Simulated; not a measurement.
## Ag_Li in LiF (Fm-3m): charge-transition levels and formation energies

Wanted: the transition levels of a substitutional impurity in LiF (Fm-3m), from a cell of 54 host atoms with 1 Li taken out and 1 Ag put in.

Calculated with an electronic-structure code; place-levels on PBEsol runs: charge-transition levels and formation energies with image-charge correction and potential alignment at the atomic sites; PAW set soft_1.

## Step 1: The structure

The cell holds 54 atoms: 26 Li, 27 F and 1 Ag. Cell: a = 8.499 Å, b = 8.499 Å, c = 8.499 Å, α = 60.0°, β = 60.0°, γ = 60.0°. It derives from LiF (space group Fm-3m). Nearest the centre at fractional (0.667, 0.667, 0.333): Ag51 at 0.00 Å, F28 at 2.00 Å, F34 at 2.00 Å, F32 at 2.00 Å, F44 at 2.00 Å, F46 at 2.00 Å, F50 at 2.00 Å, Li13 at 2.83 Å.

Screening for the image-charge correction: ε∞ = 2.09, ε0 = 9.46, from a response run on this crystal (DFPT, PBEsol) at that run's own cell.

The cell's shortest repeat is 8.5 Å.

## Step 2: The runs of each charge state

A transition level is the Fermi level at which two charge states cost the same, so each charge needs its own total energy, at its own relaxed structure.

Each atom starts 0.05 Å or so off its site in a random direction: a symmetric start keeps its symmetry, and would miss off-centre moves and Jahn–Teller distortions. Forces are taken at one point at (¼, ¼, ¼). The cell holds 1 electron more than the neutral one, with a uniform background that keeps it neutral on the whole. The electron count is odd, so at least one spin is unpaired; this run locks the moment at 1 μB.

The sampling was tested on the host first: at the k-points planned (1x1x1 shifted 0.25 0.25 0.25) its energy lies 0.006 eV an atom from the dense-mesh value, under the bound of 0.02 eV set for this test; that bounds the host's error, not the defect's.

One of the inputs; charge, spin and start change from state to state.

qm1_M1.relax/input.yaml reads:

```yaml
crystal:
  lattice:
    - [0.0, 6.00988155, 6.00988155]
    - [6.00988155, 0.0, 6.00988155]
    - [6.00988155, 6.00988155, 0.0]
  atoms:
    - { symbol: Li, position: [0.0, 0.0, 0.0] }
    - { symbol: F, position: [0.16666667, 0.16666667, 0.16666667] }
[... 6 atom lines left out ...]
    - { symbol: Li, position: [0.0, 0.33333333, 0.33333333] }
[... 3 atom lines left out ...]
    - { symbol: Li, position: [0.0, 0.66666667, 0.0] }
[... 1 atom line left out ...]
    - { symbol: Li, position: [0.0, 0.66666667, 0.33333333] }
[... 5 atom lines left out ...]
    - { symbol: Li, position: [0.33333333, 0.0, 0.33333333] }
[... 6 atom lines left out ...]
    - { symbol: F, position: [0.5, 0.5, 0.5] }
[... 3 atom lines left out ...]
    - { symbol: F, position: [0.5, 0.83333333, 0.16666667] }
    - { symbol: Li, position: [0.33333333, 0.66666667, 0.33333333] }
    - { symbol: F, position: [0.5, 0.83333333, 0.5] }
    - { symbol: Li, position: [0.33333333, 0.66666667, 0.66666667] }
[... 1 atom line left out ...]
    - { symbol: Li, position: [0.66666667, 0.0, 0.0] }
[... 1 atom line left out ...]
    - { symbol: Li, position: [0.66666667, 0.0, 0.33333333] }
    - { symbol: F, position: [0.83333333, 0.16666667, 0.5] }
[... 3 atom lines left out ...]
    - { symbol: F, position: [0.83333333, 0.5, 0.16666667] }
    - { symbol: Li, position: [0.66666667, 0.33333333, 0.33333333] }
    - { symbol: F, position: [0.83333333, 0.5, 0.5] }
    - { symbol: Li, position: [0.66666667, 0.33333333, 0.66666667] }
[... 1 atom line left out ...]
    - { symbol: Li, position: [0.66666667, 0.66666667, 0.0] }
    - { symbol: F, position: [0.83333333, 0.83333333, 0.16666667] }
    - { symbol: Ag, position: [0.66666667, 0.66666667, 0.33333333] }
[... 1 atom line left out ...]
    - { symbol: Li, position: [0.66666667, 0.66666667, 0.66666667] }
    - { symbol: F, position: [0.83333333, 0.83333333, 0.83333333] }
  host:
    repeats: [3, 3, 3]
    atoms:
      - { symbol: Li, position: [0.0, 0.0, 0.0] }
      - { symbol: F, position: [0.5, 0.5, 0.5] }
total_charge: -1
basis:
  ecutwfc: 420
  xc_grid: 2
hamiltonian:
  xc: pbesol
  pseudopotentials: { kind: paw, paw: { folder: soft_1 }, xc_functional: pbe }
kpoints:
  mp_grid: { grid: [1, 1, 1], shift: [0.25, 0.25, 0.25] }
magnetization:
  spin_polarized: true
  initial_magnetization: 1
  spin_locking: { lock_magnetization: hard }
scf:
  occupations: { method: fixed }
  max_iter: 100
output:
  forces: true
  charged_corrections:
    epsilon: 2.09
    static_epsilon: 9.46
    defect_position: [0.666667, 0.666667, 0.333333]
relax:
  f_tol: 0.02
  max_steps: 80
  random_displacement: { amplitude: 0.05, seed: 1377 }
checkpoint:
  write: "../qm1_M1.relax.run"
  compress: false
  write_wavefunctions: true
  write_every: 100000
```

Command:

```console
> dft run input.yaml --threads 4 --pin off --max-ram 7536MiB --backend cpu --events-out ev --progress --plain --runs-dir out
```

Defect states can disperse in a cell of this size, so the energy is taken again at a 2×2×2 shifted mesh, on the relaxed structure.

The run of this state that the levels use, under PBEsol:

qm1_M1.point/input.yaml reads:

```yaml
crystal:
  checkpoint: "../qm1_M1.relax.run"
  host: checkpoint
total_charge: -1
basis:
  ecutwfc: 420
  xc_grid: 2
hamiltonian:
  xc: pbesol
  pseudopotentials: { kind: paw, paw: { folder: soft_1 }, xc_functional: pbe }
kpoints:
  mp_grid: { grid: [2, 2, 2], shift: [0.5, 0.5, 0.5] }
magnetization:
  spin_polarized: true
  initial_magnetization: 1
  spin_locking: { lock_magnetization: hard }
scf:
  occupations: { method: fermi_dirac, width: 0.01 }
  max_iter: 100
output:
  forces: true
  eigenvalues: true
  charged_corrections:
    epsilon: 2.09
    static_epsilon: 9.46
    defect_position: [0.666667, 0.666667, 0.333333]
  eigenstates: { localisation: true }
  populations: true
  efg: {}
  band_densities: [{ bands: [v1, v1] }, { bands: [c1, c1] }]
  write_density: true
  write_potential: true
  volumetric_format: npy
checkpoint:
  read: "../qm1_M1.relax.run"
  write: "../qm1_M1.point.run"
  compress: false
  write_wavefunctions: false
  write_every: 100000
```

Relaxations under PBEsol at one point at (¼, ¼, ¼); times on 4 threads of Arm Neoverse V1, shared host:

```
charge  moment (μB)  occupations    outcome  steps  largest displacement against the far atoms (Å)  time
    −1            1        fixed  converged      5                                            0.35  39 s
     0            0        fixed  converged      7                                            0.24  28 s
    +1            1        fixed  converged      9                                            0.26  89 s
```

Single points under PBEsol at a 2×2×2 shifted mesh; times on 4 threads of Arm Neoverse V1, shared host:

```
charge  moment (μB)  occupations    outcome  time
    −1            1  fermi-dirac  converged  76 s
     0            0  fermi-dirac  converged  29 s
    +1            1  fermi-dirac  converged  64 s
```

Distances (Å) from Ag51 to the nearest atoms after relaxation with PBEsol:

```
charge  moment (μB)      1.      2.      3.      4.      5.      6.
    −1            1  F 2.35  F 2.35  F 2.35  F 2.35  F 2.35  F 2.35
     0            0  F 2.24  F 2.24  F 2.24  F 2.25  F 2.25  F 2.25
    +1            1  F 2.08  F 2.08  F 2.09  F 2.09  F 2.26  F 2.26
```

## Step 3: Placing the levels, PBEsol

A charged cell interacts with its images and the background, and its potential has another zero than the host's. place-levels removes the first by a point-charge model, screened by the static dielectric constant since the ions have relaxed around the charge, and the second by comparing potentials at atoms far from the defect.

The host is a run of the defect-free crystal in the same cutoffs, grids and k-points, so that basis and sampling errors cancel in part in the differences. The host is run in a cell of 2 atoms on a matching mesh. Its band edges are searched through the zone by a band path, so the gap is smaller than, or equal to, that on the mesh. Chemical potentials are energies per atom of Li (bcc) and Ag (fcc), run with the same functional and cutoff.

levels.point.yaml reads:

```yaml
host:
  run: host.point.run
states: [qm1_M1.point.run, q0.point.run, qp1_M1.point.run]
geometry_from:
  qm1_M1.point.run: qm1_M1.relax.run
  q0.point.run: q0.relax.run
  qp1_M1.point.run: qp1_M1.relax.run
chemical_potentials:
  Li:
    energy: -202.997011
    dataset: <sha256 of the dataset>
  Ag:
    energy: -7522.305507
    dataset: "<sha256 of the dataset>"
epsilon: 2.09
static_epsilon: 9.46
vertical:
  - { from: qm1_M1.point.run, to: qm1_M1.point_neutral.run }
  - { from: qp1_M1.point.run, to: qp1_M1.point_neutral.run }
```

Command:

```console
> dft place-levels levels.point.yaml -- --threads 4 --pin off --max-ram 7536MiB
```

Numbers of over 12 decimals in the logs are rounded to 6 here.

Log:

```text
[... repeated set-up lines and file paths are left out, and long positions are rounded to six places ...]
(+1/0) 2.130 eV above the valence edge, 6.928 eV under the conduction edge
(0/-1) 7.515 eV above the valence edge, 1.542 eV under the conduction edge
formation energy of charge +1: +3.759 eV with the Fermi level at the valence edge
formation energy of charge 0: +5.889 eV with the Fermi level at the valence edge
formation energy of charge -1: +13.404 eV with the Fermi level at the valence edge
vertical -1 to 0: no energy, since no alignment is typed
  the change from vertical[0].from (qm1_M1.point.run) to vertical[0].to (qm1_M1.point_neutral.run): by its potential at epsilon 2.09 it stands at 0.667 0.668 0.333, with an rms radius of about 1.9 Å (1.1 1.1 1.1 Å across the planes of the cell's vectors); [...]
vertical +1 to 0: no energy, since no alignment is typed
  the change from vertical[1].from (qp1_M1.point.run) to vertical[1].to (qp1_M1.point_neutral.run): by its potential at epsilon 2.09 it stands at 0.667 0.667 0.333, with an rms radius of about 1.7 Å (1.0 1.0 1.0 Å across the planes of the cell's vectors); [...]
  edges by pbesol, gap 9.057 eV; the host is sampled to repeats of 17.00 Å
  the defect's cells are sampled to repeats of 17.00 Å, like sampling
  charge +1: -34493.7000 eV with its correction of +0.968 eV, at epsilon 9.46, aligned at sites: +0.6780 eV, mean over 21 atomic sites at or beyond 4.25 Å from the defect at [0.6667, 0.6667, 0.3333], with -0.000000 for the charge's moments and without [...]
  charge 0: +0.000 eV for its dipole among its images, +0.000 omitted
  charge -1: -34482.0621 eV with its correction of -0.343 eV, at epsilon 9.46, aligned at sites: +0.6337 eV, mean over 21 atomic sites at or beyond 4.25 Å from the defect at [0.6667, 0.6667, 0.3333], with +0.000000 for the charge's moments and without [...]
  of states[2] (qp1_M1.point.run): its alignment with the host at atomic sites is doubtful: the cell is too small to show whether the defect's potential has decayed: take a larger one
  of states[1] (q0.point.run): its alignment with the host at atomic sites is doubtful: the cell is too small to show whether the defect's potential has decayed: take a larger one
  of states[0] (qm1_M1.point.run): its alignment with the host at atomic sites is doubtful: the cell is too small to show whether the defect's potential has decayed: take a larger one
```

The job ended after 0.36 s (4 threads of Arm Neoverse V1, shared host).

Levels between the charges placed, in eV above the valence top:

```
        gap (eV)  (+1/0)  (0/−1)
PBEsol      9.06    2.13    7.52
```

Corrections by state:

```
charge  moment (μB)  image terms and alignment (eV)  band filling (eV)  ε used  over the lowest of its charge, as the program ranks them, band filling apart (eV)
    +1          1.0                           0.968                  -    9.46                                                                              0.000
     0          0.0                           0.000                  -       -                                                                              0.000
    −1          1.0                          -0.343                  -    9.46                                                                              0.000
```

The charged structures listed were also run neutral, and place-levels reads from each pair, by the potential or the spins, how wide the charge is by which they differ; that can be the carrier of either run.

```
charge  rms radius (Å)  spread where it is widest against the cell (Å)  wide from (Å)  reading
    +1             1.7                                            0.96           1.20   narrow
    −1             1.9                                            1.10           1.20   narrow
```

The neutral runs of these pairs need not share the spin of the lowest neutral state, and very wide values only mean spread over the cell.

From the program's caveats on the states, each cut to its opening words:

- charge +1 (1 μB), 0, −1 (1 μB): its alignment with the host at atomic sites is doubtful: the cell is too small to show whether the defect's potential has decayed: take a larger one

The host's formation energy from the elements is -2.957 eV per atom; it sets how far the chemical potentials can move.

Limit set by the element alone; other compounds of these elements are not counted. Chemical potentials from the elements' reference states: F 0.00 eV, Li -5.91 eV, Ag 0.00 eV. Formation energies (F-rich), with the Fermi level at the valence top and at the conduction bottom (gap 9.06 eV):

```
charge  at valence top (eV)  at conduction bottom (eV)  correction included (eV)
    +1                -2.15                       6.90                      0.97
     0                -0.02                      -0.02                      0.00
    −1                 7.49                      -1.57                     -0.34
```

```json
{"Fermi level (eV)": "0.00", "lowest formation energy (eV)": "-2.15"}
{"Fermi level (eV)": "0.82", "lowest formation energy (eV)": "-1.33"}
{"Fermi level (eV)": "1.65", "lowest formation energy (eV)": "-0.51"}
{"Fermi level (eV)": "2.47", "lowest formation energy (eV)": "-0.02"}
{"Fermi level (eV)": "3.29", "lowest formation energy (eV)": "-0.02"}
{"Fermi level (eV)": "4.11", "lowest formation energy (eV)": "-0.02"}
{"Fermi level (eV)": "4.94", "lowest formation energy (eV)": "-0.02"}
{"Fermi level (eV)": "5.77", "lowest formation energy (eV)": "-0.02"}
{"Fermi level (eV)": "6.59", "lowest formation energy (eV)": "-0.02"}
{"Fermi level (eV)": "7.41", "lowest formation energy (eV)": "-0.02"}
{"Fermi level (eV)": "8.23", "lowest formation energy (eV)": "-0.74"}
{"Fermi level (eV)": "9.06", "lowest formation energy (eV)": "-1.57"}
```

Limit set by the element alone; other compounds of these elements are not counted. Chemical potentials from the elements' reference states: Li 0.00 eV, F -5.91 eV, Ag 0.00 eV. Formation energy by charge state (Li-rich; gap 9.06 eV):

```
charge  at valence top (eV)  at conduction bottom (eV)  correction included (eV)
    +1                 3.76                      12.82                      0.97
     0                 5.89                       5.89                      0.00
    −1                13.40                       4.35                     -0.34
```

Fermi level (eV), lowest formation energy (eV) and a bar from the least value:
```
     0.00       3.76 
     0.82       4.58 ############
     1.65       5.40 #######################
     2.47       5.89 ##############################
     3.29       5.89 ##############################
     4.11       5.89 ##############################
     4.94       5.89 ##############################
     5.77       5.89 ##############################
     6.59       5.89 ##############################
     7.41       5.89 ##############################
     8.23       5.17 ####################
     9.06       4.35 ########
```

## Step 4: The same at the relaxations' own k-points

The relaxations' own energies give the levels at their sampling, for comparison.

levels.relax_mesh.yaml reads:

```yaml
host:
  run: host.relax.run
states: [qm1_M1.relax.run, q0.relax.run, qp1_M1.relax.run]
chemical_potentials:
  Li:
    energy: -202.997011
    dataset: <sha256 of the dataset>
  Ag:
    energy: -7522.305507
    dataset: "<sha256 of the dataset>"
```

Command:

```console
> dft place-levels levels.relax_mesh.yaml -- --threads 4 --pin off --max-ram 7536MiB
```

Log:

```text
(+1/0) 2.135 eV above the valence edge, 6.914 eV under the conduction edge
(0/-1) 7.417 eV above the valence edge, 1.632 eV under the conduction edge
formation energy of charge +1: +3.756 eV with the Fermi level at the valence edge
formation energy of charge 0: +5.891 eV with the Fermi level at the valence edge
formation energy of charge -1: +13.308 eV with the Fermi level at the valence edge
  edges by pbesol, gap 9.049 eV; the host is sampled to repeats of 8.50 Å
[... the lines on each state left out ...]
```

Run time: 0.12 s. Hardware: 4 threads.

Levels between neighbouring charges, in eV above the valence top:

```
                        gap (eV)  (+1/0)  (0/−1)
one point at (¼, ¼, ¼)      9.05    2.13    7.42
  a 2×2×2 shifted mesh      9.06    2.13    7.52
```

Going from one point at (¼, ¼, ¼) to a 2×2×2 shifted mesh moves the levels that carry no band-filling term by up to 0.10 eV and formation energies against the elements by up to 0.10 eV.

## Step 5: Outcome

* gap of the host: 9.06 eV (PBEsol)
* level (plus 1/0): 2.13 eV above the valence top
* level (0/minus 1): 7.52 eV above the valence top
* lowest of the charges placed, just above the valence top (0.02 eV): +1
* lowest of the charges placed, just below the conduction bottom (0.02 eV): −1
* lowest formation energy at mid-gap of the charges run, F-rich: -0.02 eV
* lowest formation energy at mid-gap of the charges run, Li-rich: 5.89 eV

**Reading.** Of the charges placed (−1, 0 and +1), the lowest changes at 2.13 eV (+1/0) and 7.52 eV (0/−1) above the valence top, in a gap of 9.06 eV. Charges above +1 and below −1 were not placed, so these runs say nothing of levels that involve them. States placed: +1 at 1 μB; 0 at 0 μB; −1 at 1 μB. Other spin states or structures, where not listed, weren't placed. Ag is taken at its element; compounds, which aren't counted here, bound the chemical potentials and would shift these formation energies. The lowest formation energy (F-rich) is negative across the gap, so the defect would form by itself: these chemical potentials lie beyond what competing compounds allow, or the host is unstable against it. Going from one point at (¼, ¼, ¼) to a 2×2×2 shifted mesh moves the levels that carry no band-filling term by up to 0.10 eV and formation energies against the elements by up to 0.10 eV. The program doubts the alignment of potentials for at least one state, a sign that the cell is small. What this leaves open: the images are only 8.5 Å apart; PBEsol makes the gap too small and tends to spread out bound carriers; where a gas molecule sets a chemical potential or the host's formation energy, its binding is uncorrected; spin–orbit coupling, which can matter with heavy atoms, is left out.

[Logs are printed without paths, hosts, clocks, repeated set-up lines and the standing remarks that a program may print on its own settings, such as how far it seeks lower states.]

[Hosts, paths, dates, database ids (printed as entryN), source tags and the programs' standing remarks are cut or masked in the printed files.]

[Where a table of states has a column of steps, it counts the stored structures, which are thinned; the runs took as many ionic steps or more.]

[A defect's name tells the site on which it was built; relaxed atoms can leave that site.]

[For some hosts the program warned that the k-mesh of the response run may be too coarse for force constants and the static dielectric constant; such warnings are not shown here.]
